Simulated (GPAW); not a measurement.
# NaH: converging an optical spectrum

Which mesh, basis and number of bands does the spectrum of NaH need?

Calculated with GPAW 26.7.0; DFT, PBE, plane-wave PAW (GPAW data sets), scalar-relativistic, RPA, optical limit.

This is a report of a sequence of runs, with most program output left out.

### 1. Set-up

It takes space group Fm-3m (No. 225, cubic). The conventional cell has a = 4.880 Å, b = 4.880 Å, c = 4.880 Å, α = 90.00°, β = 90.00°, γ = 90.00°. Nearest to Na lie 6 H at 2.44 Å. H has 6 Na at 2.44 Å nearest. Farther neighbours are not listed.

Structure file:

```cif
data_structure
_symmetry_space_group_name_H-M 'P 1'
_symmetry_Int_Tables_number 1
_cell_length_a 3.4507
_cell_length_b 3.4507
_cell_length_c 3.4507
_cell_angle_alpha 60.000
_cell_angle_beta 60.000
_cell_angle_gamma 60.000
_cell_volume 29.05
loop_
_atom_site_label
_atom_site_type_symbol
_atom_site_fract_x
_atom_site_fract_y
_atom_site_fract_z
_atom_site_occupancy
Na1 Na 0.00000 0.00000 0.00000 1
H2 H 0.50000 0.50000 0.50000 1
```

### 2. Ground state

First the ground state: is it a metal or has it a gap?

Contents of gs.py:

```python
from ase import Atoms
from ase.dft.bandgap import bandgap
from gpaw import GPAW, PW, FermiDirac

atoms = Atoms(['Na', 'H'],
              cell=[[0.000000000000, 2.440000000000, 2.440000000000],
                    [2.440000000000, 0.000000000000, 2.440000000000],
                    [2.440000000000, 2.440000000000, 0.000000000000]],
              scaled_positions=[[0.000000000000, 0.000000000000, 0.000000000000],
                                [0.500000000000, 0.500000000000, 0.500000000000]],
              pbc=[True, True, True])
atoms.calc = GPAW(mode=PW(500), xc='PBE', kpts={'size': (8, 8, 8), 'gamma': True},
                  occupations=FermiDirac(0.05), maxiter=150, txt='gs.txt')
print('energy (eV)', atoms.get_potential_energy())
print('Fermi level (eV)', atoms.calc.get_fermi_level())
print('valence electrons', atoms.calc.get_number_of_electrons())
print('gap (eV)', bandgap(atoms.calc, output=None)[0])
print('direct gap (eV)', bandgap(atoms.calc, direct=True, output=None)[0])
atoms.calc.write('gs.gpw')
```

Launch:

```sh
$ OMP_NUM_THREADS=1 python gs.py
```

The job ended after 7.4 s (1 thread of Arm Neoverse N1, shared host; peak memory 0.12 GiB).

There is a gap, 3.72 eV on this mesh (points off the mesh can give less), so no carriers' term is needed.

### 3. Bands for the response

At the fixed density, many empty bands are solved on the mesh of the response, since the spectrum sums over them.

Contents of nscf.py:

```python
from ase.dft.bandgap import bandgap
from gpaw import GPAW, FermiDirac

calc = GPAW('gs.gpw').fixed_density(kpts={'size': (12, 12, 12), 'gamma': True}, nbands=35, convergence={'bands': 29},
                                    occupations=FermiDirac(0.001), txt='nscf.txt')
print('gap (eV)', bandgap(calc, output=None)[0])
print('direct gap (eV)', bandgap(calc, direct=True, output=None)[0])
print('top band over the Fermi level (eV)', min(calc.get_eigenvalues(kpt=k)[28] for k in range(len(calc.get_ibz_k_points()))) - calc.get_fermi_level())
calc.write('full.gpw', mode='all')
```

Launch:

```sh
$ OMP_NUM_THREADS=1 python nscf.py
```

It took 62 s on 1 thread; peak memory 0.17 GiB.

### 4. Dielectric function, RPA

Local fields let the induced charge screen the field inside the cell, which as a rule lowers ε, most along directions where the density is uneven.

Contents of df.py:

```python
from gpaw.response.df import DielectricFunction

df = DielectricFunction('full.gpw', frequencies={'type': 'nonlinear', 'domega0': 0.03, 'omega2': 8},
                        ecut=60,
                        eta=0.15,
                        nbands=29,
                        txt='df.txt')
for direction in ['x']:
    df.get_dielectric_function(xc='RPA', direction=direction, filename=f'df_{direction}.csv')
```

Launch:

```sh
$ OMP_NUM_THREADS=1 python df.py
```

Elapsed: 8 s, on 1 thread; peak memory 0.19 GiB.

Values under the direct gap are tails of Lorentzian lines. Table of Im ε, E ∥ x by photon energy; read off at these points:

photon energy (eV), Im ε, E ∥ x and a bar:
```
     0.00       0.00 
     0.50       0.01 
     1.00       0.02 
     1.50       0.03 
     2.00       0.04 
     2.50       0.06 
     3.00       0.09 
     3.50       0.15 #
     4.00       0.31 #
     4.50       1.19 #####
     5.00       4.83 ###################
     5.50       7.56 #############################
     5.56       7.79 ##############################
     6.00       4.69 ##################
     6.50       3.24 ############
     7.00       1.76 #######
     7.50       2.21 #########
     8.00       1.07 ####
     8.50       0.88 ###
     9.00       0.97 ####
     9.50       0.73 ###
    10.00       0.54 ##
    10.50       0.66 ###
    11.00       0.50 ##
    11.50       0.47 ##
    12.00       0.51 ##
    12.50       0.27 #
    13.00       0.40 ##
    13.50       0.21 #
    14.00       0.37 #
    14.50       0.23 #
```

The Im ε, E ∥ x has its highest peak at 5.56 eV. 

### 5. K-mesh of the sum at mesh points

A plain sum over mesh points converges slowly, because sharp features of the joint density of states are sampled at few places.

df.py, as its differences from that of step 4:

```diff
@@ -5,3 +5,3 @@
                         eta=0.15,
-                        nbands=29,
+                        nbands=21,
                         txt='df.txt')
```

Each run of this series follows a band step on its own mesh, and only the first axis is run.

| k-mesh of the sum at mesh points | electronic dielectric constant ε∞, mean over x, y and z (by symmetry where fewer were run) | against the last (%) | curve against the last (%) | time | memory (GiB) |
| --- | --- | --- | --- | --- | --- |
| 5×5×5 | 2.811 | +0.00 | 50.2 | 9.9 s | 0.18 |
| 6×6×6 | 2.802 | -0.32 | 26.2 | 13 s | 0.18 |
| 8×8×8 | 2.804 | -0.25 | 17.9 | 20 s | 0.18 |
| 12×12×12 | 2.811 | +0.00 | 0.0 | 70 s | 0.19 |

The curve's departure is the area between Im ε of a run and of the last, over the area under the last, as far as both reach. Times are for 1 thread of Arm Neoverse N1, shared host, the bands' step included.

The Im ε has structure finer than the step of the table below, so its rows give means over 0.5 eV, whole bins alone (the curve runs from 0 to 15.0 eV). Peaks (eV: height): 5×5×5 5.12: 11.1, 5.82: 9.47, 7.21: 6.43, 8.45: 2.17; 8×8×8 5.51: 8.85, 6.33: 4.93; 12×12×12 5.56: 7.80.

The runs together. Im ε against photon energy; means over each step:

| photon energy (eV) | 5×5×5 | 8×8×8 | 12×12×12 |
| --- | --- | --- | --- |
| 0.5 | 0.00760 | 0.00755 | 0.00757 |
| 1.0 | 0.0160 | 0.0159 | 0.0159 |
| 1.5 | 0.0261 | 0.0259 | 0.0260 |
| 2.0 | 0.0395 | 0.0393 | 0.0394 |
| 2.5 | 0.0592 | 0.0589 | 0.0591 |
| 3.0 | 0.0913 | 0.0912 | 0.0915 |
| 3.5 | 0.152 | 0.154 | 0.155 |
| 4.0 | 0.300 | 0.325 | 0.324 |
| 4.5 | 0.927 | 1.30 | 1.41 |
| 5.0 | 6.89 | 4.63 | 4.67 |
| 5.5 | 4.93 | 7.28 | 6.98 |
| 6.0 | 5.72 | 3.94 | 4.72 |
| 6.5 | 1.14 | 3.78 | 3.32 |
| 7.0 | 3.35 | 2.44 | 2.00 |
| 7.5 | 2.55 | 1.59 | 1.99 |
| 8.0 | 0.704 | 0.939 | 1.16 |
| 8.5 | 1.57 | 1.29 | 0.966 |
| 9.0 | 0.401 | 1.01 | 0.946 |
| 9.5 | 0.810 | 0.759 | 0.746 |
| 10.0 | 0.494 | 0.510 | 0.583 |
| 10.5 | 0.543 | 0.550 | 0.650 |
| 11.0 | 0.713 | 0.535 | 0.496 |
| 11.5 | 0.603 | 0.513 | 0.455 |
| 12.0 | 0.150 | 0.413 | 0.452 |
| 12.5 | 0.213 | 0.395 | 0.282 |
| 13.0 | 0.659 | 0.244 | 0.378 |
| 13.5 | 0.342 | 0.188 | 0.230 |
| 14.0 | 0.102 | 0.365 | 0.321 |
| 14.5 | 0.240 | 0.329 | 0.229 |

Even the cheapest run, 5×5×5, lies within 1 % of the last. The curve still moves by 18 % between the last two runs.

### 6. Number of bands

Each empty band adds transitions at higher energy and a little to the static response.

df.py, as its differences from that of step 5:

```diff
@@ -5,3 +5,3 @@
                         eta=0.15,
-                        nbands=21,
+                        nbands=6,
                         txt='df.txt')
```

The other runs of the series differ from it in this setting alone.

| number of bands | electronic dielectric constant ε∞, mean over x, y and z (by symmetry where fewer were run) | against the last (%) | time | memory (GiB) |
| --- | --- | --- | --- | --- |
| 6 bands | 2.714 | -3.44 | 66 s | 0.18 |
| 8 bands | 2.761 | -1.79 | 66 s | 0.18 |
| 12 bands | 2.78 | -1.09 | 67 s | 0.18 |
| 19 bands | 2.8 | -0.37 | 68 s | 0.18 |
| 29 bands | 2.811 | +0.00 | 70 s | 0.19 |

Times are for 1 thread of Arm Neoverse N1, shared host, the bands' step included.

The runs together. Table of Im ε by photon energy; read off at these points:

| photon energy (eV) | 6 bands | 12 bands | 29 bands |
| --- | --- | --- | --- |
| 0.0 | 0 | 0 | 0 |
| 0.2 | 0.00296 | 0.00294 | 0.00298 |
| 0.4 | 0.00596 | 0.00592 | 0.00600 |
| 0.6 | 0.00906 | 0.00899 | 0.00911 |
| 0.8 | 0.0123 | 0.0122 | 0.0124 |
| 1.0 | 0.0157 | 0.0156 | 0.0158 |
| 1.2 | 0.0195 | 0.0193 | 0.0196 |
| 1.4 | 0.0235 | 0.0233 | 0.0237 |
| 1.6 | 0.0280 | 0.0278 | 0.0282 |
| 1.8 | 0.0331 | 0.0328 | 0.0333 |
| 2.0 | 0.0388 | 0.0386 | 0.0392 |
| 2.2 | 0.0455 | 0.0453 | 0.0459 |
| 2.4 | 0.0534 | 0.0532 | 0.0540 |
| 2.6 | 0.0629 | 0.0626 | 0.0636 |
| 2.8 | 0.0745 | 0.0743 | 0.0755 |
| 3.0 | 0.0890 | 0.0889 | 0.0903 |
| 3.2 | 0.108 | 0.108 | 0.110 |
| 3.4 | 0.132 | 0.133 | 0.135 |
| 3.6 | 0.167 | 0.167 | 0.171 |
| 3.8 | 0.217 | 0.218 | 0.223 |
| 4.0 | 0.296 | 0.300 | 0.306 |
| 4.2 | 0.440 | 0.447 | 0.457 |
| 4.4 | 0.772 | 0.791 | 0.811 |
| 4.6 | 1.70 | 1.76 | 1.81 |
| 4.8 | 3.05 | 3.16 | 3.25 |

From 19 bands on, the result stays within 1 % of the last run, at 98 % of its time.

### 7. Local-field cutoff

This series holds local fields. The dielectric matrix grows with this cutoff, and its cost grows faster.

Contents of df.py:

```python
from gpaw.response.df import DielectricFunction

df = DielectricFunction('full.gpw', frequencies={'type': 'nonlinear', 'domega0': 0.03, 'omega2': 8},
                        ecut=10,
                        eta=0.15,
                        nbands=29,
                        txt='df.txt')
for direction in ['x']:
    df.get_dielectric_function(xc='RPA', direction=direction, filename=f'df_{direction}.csv')
```

The other runs of the series differ from it in this setting alone.

| local-field cutoff | electronic dielectric constant ε∞, mean over x, y and z (by symmetry where fewer were run) | against the last (%) | main peak (eV) | curve against the last (%) | time | memory (GiB) |
| --- | --- | --- | --- | --- | --- | --- |
| 10 eV | 3.119 | +11.04 | 5.45 | 20.7 | 70 s | 0.17 |
| 20 eV | 2.912 | +3.65 | 5.54 | 5.4 | 70 s | 0.17 |
| 40 eV | 2.82 | +0.39 | 5.56 | 0.6 | 70 s | 0.17 |
| 60 eV | 2.811 | +0.07 | 5.56 | 0.1 | 70 s | 0.19 |
| 100 eV | 2.809 | +0.01 | 5.56 | 0.0 | 71 s | 0.25 |
| 150 eV | 2.809 | +0.00 | 5.56 | 0.0 | 75 s | 0.47 |

Times are for 1 thread of Arm Neoverse N1, shared host, the bands' step included.

The runs together. Table of Im ε by photon energy; read off at these points:

| photon energy (eV) | 10 eV | 60 eV | 150 eV |
| --- | --- | --- | --- |
| 0.00 | 0 | 0 | 0 |
| 0.50 | 0.00964 | 0.00754 | 0.00753 |
| 1.00 | 0.0203 | 0.0158 | 0.0158 |
| 1.50 | 0.0333 | 0.0259 | 0.0258 |
| 2.00 | 0.0509 | 0.0392 | 0.0391 |
| 2.50 | 0.0770 | 0.0586 | 0.0585 |
| 3.00 | 0.121 | 0.0903 | 0.0902 |
| 3.50 | 0.208 | 0.151 | 0.151 |
| 4.00 | 0.440 | 0.306 | 0.306 |
| 4.50 | 1.85 | 1.19 | 1.19 |
| 5.00 | 7.88 | 4.83 | 4.82 |
| 5.50 | 9.59 | 7.56 | 7.54 |
| 5.56 | 9.05 | 7.79 | 7.78 |
| 6.00 | 4.82 | 4.69 | 4.69 |
| 6.50 | 3.36 | 3.24 | 3.24 |
| 7.00 | 1.68 | 1.76 | 1.76 |
| 7.50 | 2.03 | 2.21 | 2.21 |
| 8.00 | 1.05 | 1.07 | 1.07 |
| 8.50 | 0.856 | 0.878 | 0.877 |
| 9.00 | 0.891 | 0.973 | 0.973 |
| 9.50 | 0.667 | 0.727 | 0.726 |
| 10.00 | 0.506 | 0.539 | 0.539 |
| 10.50 | 0.568 | 0.662 | 0.662 |
| 11.00 | 0.407 | 0.497 | 0.497 |
| 11.50 | 0.415 | 0.474 | 0.474 |
| 12.00 | 0.396 | 0.510 | 0.510 |
| 12.50 | 0.246 | 0.272 | 0.272 |
| 13.00 | 0.335 | 0.402 | 0.401 |
| 13.50 | 0.174 | 0.205 | 0.205 |
| 14.00 | 0.323 | 0.371 | 0.370 |
| 14.50 | 0.165 | 0.225 | 0.225 |

From 40 eV on, the result stays within 1 % of the last run, at 92 % of its time. The whole curve is within 5 % from 40 eV on. The first run holds no local fields at all, since the cutoff lies under the shortest reciprocal vector.

### 8. Results

- k-mesh of the sum at mesh points: 5×5×5 (2.811, 9.9 s)
- number of bands: 19 bands (2.800, 68 s)
- local-field cutoff: 40 eV (2.82, 70 s)

In words: Settings that hold the static response within 1 %: local-field cutoff: 40 eV; number of bands: 19 bands; k-mesh of the sum at mesh points: 5×5×5. The static response is most sensitive to the local-field cutoff, where the cheapest run is off by 11.0 %. For the whole curve within 5 %: local-field cutoff: 40 eV. Converging each setting alone doesn't prove that they hold together. Convergence concerns the numerics only. Excitons and phonon-assisted transitions are missing; PBE gaps are as a rule too small, which pulls the onset down and ε∞ up. The sum runs over mesh points, so small or evenly spaced maxima can still be ripples of the mesh.

[Machine, clock and banner lines and Python warnings are left out of the logs.]

[Logs are printed without paths, hosts, clocks, repeated set-up lines and the standing remarks that a program may print on its own settings, such as how far it seeks lower states.]

[Hosts, paths, dates, database ids (printed as entryN), source tags and the programs' standing remarks are cut or masked in the printed files.]
